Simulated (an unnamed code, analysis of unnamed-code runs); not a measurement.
# The substitutional impurity C_N in AlN (P6_3mc) at charge −1

Aim: the structure, spin and electronic states of C_N in AlN (P6_3mc) with charge −1. The model is a cell of 72 host atoms with 1 N taken out and 1 C put in.

Method: plane-wave PAW DFT, LDA; relaxation and single points of a defect supercell at fixed charge in a uniform background, in the unnamed code.

**1. The starting structure**

The cell holds 72 atoms: 36 Al, 35 N and 1 C. Its edges and angles: a = 9.266 Å, b = 9.266 Å, c = 9.887 Å, α = 90.0°, β = 90.0°, γ = 120.0°. It derives from AlN (space group P6_3mc). Nearest the centre at fractional (0.222, 0.444, 0.439): C12 at 0.00 Å, Al34 at 1.88 Å, Al2 at 1.88 Å, Al10 at 1.88 Å, Al9 at 1.89 Å, N35 at 3.05 Å, N3 at 3.05 Å, N39 at 3.05 Å. The cell carries charge −1.

As a file:

```xyz
72
Lattice="9.2663 0.0000 0.0000 -4.6332 8.0249 0.0000 0.0000 0.0000 9.8865" Properties=species:S:1:pos:R:3 pbc="T T T"
Al    1.5444    0.8917    2.4568
Al    0.0000    1.7833    4.9285
N     0.0000    1.7833    1.8735
N     1.5444    0.8917    4.3451
Al    1.5444    0.8917    7.4001
Al    0.0000    1.7833    9.8718
N     0.0000    1.7833    6.8167
N     1.5444    0.8917    9.2884
Al    0.0000    3.5666    2.4568
Al   -1.5444    4.4583    4.9285
N    -1.5444    4.4583    1.8735
C     0.0000    3.5666    4.3451
Al    0.0000    3.5666    7.4001
Al   -1.5444    4.4583    9.8718
N    -1.5444    4.4583    6.8167
N     0.0000    3.5666    9.2884
Al   -1.5444    6.2416    2.4568
Al   -3.0888    7.1332    4.9285
N    -3.0888    7.1332    1.8735
N    -1.5444    6.2416    4.3451
Al   -1.5444    6.2416    7.4001
Al   -3.0888    7.1332    9.8718
N    -3.0888    7.1332    6.8167
N    -1.5444    6.2416    9.2884
Al    4.6332    0.8917    2.4568
Al    3.0888    1.7833    4.9285
N     3.0888    1.7833    1.8735
N     4.6332    0.8917    4.3451
Al    4.6332    0.8917    7.4001
Al    3.0888    1.7833    9.8718
N     3.0888    1.7833    6.8167
N     4.6332    0.8917    9.2884
Al    3.0888    3.5666    2.4568
Al    1.5444    4.4583    4.9285
N     1.5444    4.4583    1.8735
N     3.0888    3.5666    4.3451
Al    3.0888    3.5666    7.4001
Al    1.5444    4.4583    9.8718
N     1.5444    4.4583    6.8167
N     3.0888    3.5666    9.2884
Al    1.5444    6.2416    2.4568
Al    0.0000    7.1332    4.9285
N     0.0000    7.1332    1.8735
N     1.5444    6.2416    4.3451
Al    1.5444    6.2416    7.4001
Al    0.0000    7.1332    9.8718
N     0.0000    7.1332    6.8167
N     1.5444    6.2416    9.2884
Al    7.7219    0.8917    2.4568
Al    6.1775    1.7833    4.9285
N     6.1775    1.7833    1.8735
N     7.7219    0.8917    4.3451
Al    7.7219    0.8917    7.4001
Al    6.1775    1.7833    9.8718
N     6.1775    1.7833    6.8167
N     7.7219    0.8917    9.2884
Al    6.1775    3.5666    2.4568
Al    4.6332    4.4583    4.9285
N     4.6332    4.4583    1.8735
N     6.1775    3.5666    4.3451
Al    6.1775    3.5666    7.4001
Al    4.6332    4.4583    9.8718
N     4.6332    4.4583    6.8167
N     6.1775    3.5666    9.2884
Al    4.6332    6.2416    2.4568
Al    3.0888    7.1332    4.9285
N     3.0888    7.1332    1.8735
N     4.6332    6.2416    4.3451
Al    4.6332    6.2416    7.4001
Al    3.0888    7.1332    9.8718
N     3.0888    7.1332    6.8167
N     4.6332    6.2416    9.2884
```

Known beforehand: the electronic dielectric constant, (4.50, 4.50, 4.73), and the static one, (8.21, 8.21, 9.77), from a response run on this crystal (DFPT, PBEsol) at that run's own cell.

The cell's shortest repeat is 9.3 Å.

**2. Relaxation, LDA**

Each atom starts 0.05 Å or so off its site in a random direction: a symmetric start keeps its symmetry, and would miss off-centre moves and Jahn–Teller distortions. Forces are taken at the zone centre alone. The cell holds 1 electron more than the neutral one, with a uniform background that keeps it neutral on the whole.

The input, qm1.relax_smeared/input.yaml:

```yaml
crystal:
  lattice:
    - [3.08877114, 0.0, 0.0]
    - [-1.54438557, 2.67495427, 0.0]
    - [0.0, 0.0, 4.94327145]
  atoms:
    - { symbol: Al, position: [0.66666667, 0.33333333, 0.49700755] }
    - { symbol: Al, position: [0.33333333, 0.66666667, 0.99700755] }
    - { symbol: "N", position: [0.33333333, 0.66666667, 0.37899245] }
    - { symbol: "N", position: [0.66666667, 0.33333333, 0.87899245] }
  supercell: [3, 3, 2]
  defects: [{ substitution: { at: 11, symbol: C } }]
total_charge: -1
basis:
  ecutwfc: 420
  xc_grid: 2
hamiltonian:
  xc: lda
kpoints:
  mp_grid: { grid: [1, 1, 1] }
scf:
  occupations: { method: fermi_dirac, width: 0.01 }
  max_iter: 80
output:
  forces: true
  charged_corrections: { epsilon: [4.5, 4.5, 4.73], static_epsilon: [8.21, 8.21, 9.77] }
relax:
  f_tol: 0.01
  max_steps: 80
  random_displacement: { amplitude: 0.05, seed: 8 }
checkpoint:
  write: "../qm1.relax_smeared.run"
  compress: false
  write_wavefunctions: true
  write_every: 100000
```

Started as:

```sh
$ dft run input.yaml --threads 4 --pin off --max-ram 7536MiB --backend cpu --events-out ev --progress --plain --runs-dir out
```

Numbers of over 12 decimals in the logs are rounded to 6 here.

Log:

```text
[... repeated set-up lines and file paths are left out, and long positions are rounded to six places ...]
Engine: dft, x86_64-unknown-linux-gnu
Pseudopotentials: kind: paw
Pseudopotential: Al, paw, valence charge 3, recommended cutoff 420 eV (normal), Al.paw
Pseudopotential: N, paw, valence charge 5, recommended cutoff 420 eV (normal), N.paw
Pseudopotential: C, paw, valence charge 4, recommended cutoff 420 eV (normal), C.paw
Functional definition: SPW92
  exchange = slater_x
  correlation = pw_c
Crystal: 72 atoms, lattice volume = 735.172 Å³
Basis set: ecut = 420 eV, 14445 PW (Γ), exchange–correlation on 128×128×144 points (8 copies of the dense FFT grid, shifted against one another)
Bands: 216, of which v1, the nominal top of the filled ones, is band 144 counted from 1 (143 counted from 0)
Symmetry: 1 space group operations
k-points: 1
Non-local potential: Al, projectors of the file, l = 0: 2, l = 1: 2, l = 2: 1
Non-local potential: N, projectors of the file, l = 0: 2, l = 1: 2, l = 2: 1
Non-local potential: C, projectors of the file, l = 0: 2, l = 1: 2, l = 2: 1
PAW form: soft (Blöchl's): semilocal exchange-correlation on the pseudo side does not see the compensation charge
PAW frozen core: Al, regenerated for the run's functional, and the local potential with it (the file was generated under x = pbe(κ = 0.804, μ = 0.219515), c = pbe(β = 0.066725))
PAW frozen core: N, regenerated for the run's functional, and the local potential with it (the file was generated under x = pbe(κ = 0.804, μ = 0.219515), c = pbe(β = 0.066725))
PAW frozen core: C, regenerated for the run's functional, and the local potential with it (the file was generated under x = pbe(κ = 0.804, μ = 0.219515), c = pbe(β = 0.066725))
PAW one-centre angular grid: Al, 110 points (default); XC on 64 Gauss nodes
PAW one-centre angular grid: N, 110 points (default); XC on 64 Gauss nodes
PAW one-centre angular grid: C, 110 points (default); XC on 64 Gauss nodes
Initial density: superposition of atomic densities (neutral atoms scaled as one to the charged cell's electrons: chi_scale 0, normalization atom), corrected by the library's trained network
Initial wavefunctions: pseudopotential atomic-orbital guess
Functional: x = slater, c = lda
SCF iter   1: F=—  HF=-31885.661586 eV  |F-HF|=—  |Δ(HF+E_count)|=         —  Δρ=1.02e-2  dr2=9.64e-1  ethr=1.77e-3  ⟨swp⟩=6.0  Hψ=993  notcnv=0  defer=35
preconditioner: auto → Resta (q_TF=auto, 2.334 Å⁻¹)  ε∞=4.2  [insulator: Δε(μ)=3.405 eV  Ē_g=12.943 eV  σ=0.010 eV  W_gap=1.00  n_scr=144 (ndim 8)  ℏωp=23.2 eV  f_vac=0.000  D(μ)=0.00/eV (n_scr^D=0)  ε∞_Penn≈4.2]
SCF iter   2: F=—  HF=-31885.379239 eV  |F-HF|=—  |Δ(HF+E_count)|=   2.82e-1  Δρ=3.20e-3  dr2=6.44e-2  ethr=3.35e-4  ⟨swp⟩=2.0  Hψ=323  notcnv=0  defer=67
SCF iter   3: F=—  HF=-31885.361037 eV  |F-HF|=—  |Δ(HF+E_count)|=   1.82e-2  Δρ=1.41e-3  dr2=1.40e-2  ethr=2.24e-5  ⟨swp⟩=2.0  Hψ=263  notcnv=0  defer=67
SCF iter   4: F=—  HF=-31885.355539 eV  |F-HF|=—  |Δ(HF+E_count)|=   5.50e-3  Δρ=2.11e-4  dr2=3.59e-4  ethr=4.86e-6  ⟨swp⟩=2.0  Hψ=263  notcnv=0  defer=67
SCF iter   5: F=—  HF=-31885.356096 eV  |F-HF|=—  |Δ(HF+E_count)|=   5.58e-4  Δρ=1.11e-4  dr2=1.05e-4  ethr=1.25e-7  ⟨swp⟩=2.0  Hψ=358  notcnv=0  defer=67
SCF iter   6: F=—  HF=-31885.356070 eV  |F-HF|=—  |Δ(HF+E_count)|=   2.64e-5  Δρ=2.33e-5  dr2=3.82e-6  ethr=3.65e-8  ⟨swp⟩=2.0  Hψ=292  notcnv=0  defer=67
SCF iter   7: F=-31885.356069 eV  HF=-31885.356069 eV  |F-HF|=4.28e-7  |Δ(HF+E_count)|=   6.46e-7  Δρ=9.56e-6  dr2=6.34e-7  ethr=8.68e-10  ⟨swp⟩=4.0  Hψ=509  notcnv=0
SCF 1 converged in 7 iterations: F = -31885.356069 eV  dr2 = 6.34e-7
  greatest PAW one-centre occupation: 0.783 electrons in one spin orbital (limit 2), on the N atom at site 35 (counted from 0), in its partial waves of l = 0
relax step   1: F+E_penalty+E_count = -31885.35606895 eV  Δ(F+E_penalty+E_count) = +0.000e0 eV  max|allowed force component| = 2.288e0 eV/Å  Δτ_max = 0.0000 Å  (7 SCF iters, dr2 threshold 2.50e-6 eV, accepted)
[... the SCF cycles and remarks between the steps are left out from here to the last step ...]
relax step   2: F+E_penalty+E_count = -31886.81809375 eV  Δ(F+E_penalty+E_count) = -1.462e0 eV  max|allowed force component| = 1.206e0 eV/Å  Δτ_max = 0.0637 Å  (6 SCF iters, dr2 threshold 1.00e-4 eV, accepted)
relax step   3: F+E_penalty+E_count = -31887.44936622 eV  Δ(F+E_penalty+E_count) = -6.313e-1 eV  max|allowed force component| = 8.094e-2 eV/Å  Δτ_max = 0.0448 Å  (5 SCF iters, dr2 threshold 9.09e-5 eV, accepted)
relax step   4: F+E_penalty+E_count = -31887.45075030 eV  Δ(F+E_penalty+E_count) = -1.384e-3 eV  max|allowed force component| = 1.618e-2 eV/Å  Δτ_max = 0.0038 Å  (5 SCF iters, dr2 threshold 4.09e-7 eV, accepted)
SCF iter   1: F=—  HF=-31887.450769 eV  |F-HF|=—  |Δ(HF+E_count)|=         —  Δρ=3.64e-5  dr2=1.14e-5  ethr=2.50e-8  ⟨swp⟩=4.0  Hψ=496  notcnv=0  defer=64
SCF iter   2: F=—  HF=-31887.450766 eV  |F-HF|=—  |Δ(HF+E_count)|=   3.27e-6  Δρ=1.37e-5  dr2=1.64e-6  ethr=3.96e-9  ⟨swp⟩=2.0  Hψ=358  notcnv=0  defer=64
SCF iter   3: F=—  HF=-31887.450765 eV  |F-HF|=—  |Δ(HF+E_count)|=   5.44e-7  Δρ=5.12e-6  dr2=1.82e-7  ethr=5.69e-10  ⟨swp⟩=2.0  Hψ=261  notcnv=0  defer=64
SCF iter   4: F=-31887.450765 eV  HF=-31887.450765 eV  |F-HF|=5.77e-9  |Δ(HF+E_count)|=   4.97e-8  Δρ=1.32e-6  dr2=1.27e-8  ethr=3.47e-11  ⟨swp⟩=4.0  Hψ=511  notcnv=0
SCF 5 converged in 4 iterations: F = -31887.450765 eV  dr2 = 1.27e-8
relax step   5: F+E_penalty+E_count = -31887.45076544 eV  Δ(F+E_penalty+E_count) = -1.514e-5 eV  max|allowed force component| = 5.352e-4 eV/Å  Δτ_max = 0.0005 Å  (4 SCF iters, accepted)
NSCF: frozen V_eff on 1 k-points
the band table was solved once a step of the walk had ended and its energy, with any forces and stress, was formed, with the checks that follow a solve (1090 applications of the Hamiltonian). They found nothing against the state; [...]
SCF converged after 4 iterations
Free energy (F): -31887.450765 eV
Harris-Foulkes:  -31887.450765 eV  (|F-HF|=5.77e-9)
Internal energy: -31887.450765 eV  (E = F + TS)
E sigma→0 (E₀):  -31887.450765 eV
Fermi energy:    9.787151 eV
--- Per-component energies (eV) ---
  E_band       = 560.870636
  E_kinetic    = 5744.931193
  E_local      = -7929.416138  (includes V_loc(G=0)·N_el)
  E_nonlocal   = 2056.738236
  E_hartree    = 2727.083434
  E_xc         = -3630.189103
  E_vxc        = -3882.710912  (∫ρ·V_xc dr)
  E_paw        = -20213.050136  (= ΣΔE_a)
  E_vpaw       = -882.841961  (= ΣTr[D̂ρ^β])
  E_aug_tail   = 0.003224  (compensation charges beyond the density's cutoff)
  E_ewald      = -10648.421644
  E_core_change = 4.870169  (= ΣΔE_core)
  E_smearing   = -0.000000  (= −TS)
  E_closure    = 0.000000  (closes the sum)
  E_deformation_potential = -17.584710  (in the stress; not in F)
  Σ components = -31887.450765   (vs F -31887.450765, Δ=0.00e0)
--- Forces (eV/Å), atoms counted from 1 ---
  atom   1  Al    -0.00002325     0.00017429     0.00004975
  atom   2  Al     0.00000173     0.00016982     0.00018943
  atom   3  N      0.00002143    -0.00026099    -0.00049377
  [... 3 atoms left out ...]
  atom   7  N      0.00000824     0.00000330     0.00001798
  [... 1 atom left out ...]
  atom   9  Al     0.00010752     0.00000772     0.00008833
  atom  10  Al     0.00013249    -0.00006997     0.00024137
  [... 1 atom left out ...]
  atom  12  C     -0.00000168    -0.00009287    -0.00047066
  [... 2 atoms left out ...]
  atom  15  N     -0.00001559     0.00004385     0.00008135
  [... 18 atoms left out ...]
  atom  34  Al    -0.00010266    -0.00010154     0.00019357
  atom  35  N      0.00022302     0.00010687    -0.00053525
  [... 3 atoms left out ...]
  atom  39  N      0.00002678     0.00001874     0.00004745
  [... 33 atoms left out ...]
  max |Σ_I F_I| component: 6.74e-6 eV/Å
--- Charged-cell corrections in eV (Makov–Payne, q = -1.000 e, ε = [8.210, 8.210, 9.770]) ---
  F (periodic)     = -31887.450765  (uncorrected; the corrections below are reported, never added to it)
  E_corr1          = +0.262068  (monopole, q²α_M/2ε̄L, of the cell on which ε is isotropic)
  F Makov-Payne    = -31887.188697  (F + E_corr1; no measured alignment; for a localised charge, not one spread in a band: unchecked)
  no potential alignment in this run, which stands beside a crystal: run the host's input off dft write-host-input, and read the two finished runs by dft place-levels (neither reads a slab, a wire or a sheet, whose cell leaves a vacuum)
--- Band table (eV) ---
  k-point 0: bands = ["-8.0495", "-7.1349", "-7.0894", "-6.8123", [... 208 left out ...] "17.5423", "17.5423", "17.8529", "18.1634"]
--- Relaxed structure (5 steps of the walk, 5 accepted, 0 SCFs on fresh bases) ---
  F+E_penalty+E_count = -31887.45076544 eV   max|allowed force component| = 5.352e-4 eV/Å
  atoms:
    - { symbol: Al, position: [0.220922, 0.111994, 0.248457] }
    - { symbol: Al, position: [0.110563, 0.222227, 0.498696] }
    - { symbol: N, position: [0.110027, 0.221156, 0.185494] }
    [... 3 atoms left out ...]
    - { symbol: N, position: [0.108592, 0.218285, 0.692567] }
    [... 1 atom left out ...]
    - { symbol: Al, position: [0.221828, 0.444757, 0.250264] }
    - { symbol: Al, position: [0.110563, 0.556023, 0.498695] }
    [... 1 atom left out ...]
    - { symbol: C, position: [0.221829, 0.444758, 0.442731] }
    [... 2 atoms left out ...]
    - { symbol: N, position: [0.108592, 0.557993, 0.692566] }
    [... 18 atoms left out ...]
    - { symbol: Al, position: [0.444360, 0.556023, 0.498696] }
    - { symbol: N, position: [0.445430, 0.556558, 0.185495] }
    [... 3 atoms left out ...]
    - { symbol: N, position: [0.448301, 0.557993, 0.692567] }
    [... 33 atoms left out ...]
```

Elapsed: 7.7 s, on 4 threads of Intel Xeon 6975P-C (Granite Rapids), shared host; peak memory 0.84 GiB.

Step by step:

| step | energy less that of the first step (eV) | largest force component (eV/Å) |
| --- | --- | --- |
| 1 | 0.0000 | 2.2875 |
| 2 | -1.4620 | 1.2058 |
| 3 | -2.0933 | 0.0809 |
| 4 | -2.0947 | 0.0162 |
| 5 | -2.0947 | 0.0005 |

The atoms that moved most (Å, from the sites as typed, ahead of the random displacement, the mean shift of all atoms taken out):

| atom | dx | dy | dz | length |
| --- | --- | --- | --- | --- |
| Al13 | 0.000 | 0.000 | -0.079 | 0.079 |
| N39 | 0.030 | 0.017 | 0.033 | 0.047 |
| N7 | 0.000 | -0.034 | 0.033 | 0.047 |
| N15 | -0.030 | 0.017 | 0.033 | 0.047 |
| N16 | 0.000 | 0.000 | -0.041 | 0.041 |
| N11 | -0.010 | 0.006 | -0.037 | 0.039 |
| N3 | 0.000 | -0.011 | -0.037 | 0.039 |
| N35 | 0.010 | 0.006 | -0.037 | 0.039 |

The largest force component ends at 0.0005 eV/Å, within the tolerance of 0.01 eV/Å. The energy fell by 2.09 eV, counted from the randomly displaced start.

Neighbours of C12 at the end:

| atom | distance (Å) |
| --- | --- |
| Al10 | 1.870 |
| Al34 | 1.870 |
| Al2 | 1.870 |
| Al9 | 1.903 |
| Al13 | 2.942 |
| N15 | 3.067 |
| N39 | 3.067 |
| N7 | 3.067 |
| N35 | 3.112 |
| N11 | 3.112 |
| N3 | 3.112 |
| N44 | 3.113 |
| N60 | 3.113 |
| N20 | 3.113 |
| N4 | 3.113 |
| N36 | 3.113 |

(Continued in part 2 of 2.)

[Logs are printed without paths, hosts, clocks, repeated set-up lines and the standing remarks that a program may print on its own settings, such as how far it seeks lower states.]

[Hosts, paths, dates, database ids (printed as entryN), source tags and the programs' standing remarks are cut or masked in the printed files.]

[A defect's name tells the site on which it was built; relaxed atoms can leave that site.]

[For some hosts the program warned that the k-mesh of the response run may be too coarse for force constants and the static dielectric constant; such warnings are not shown here.]
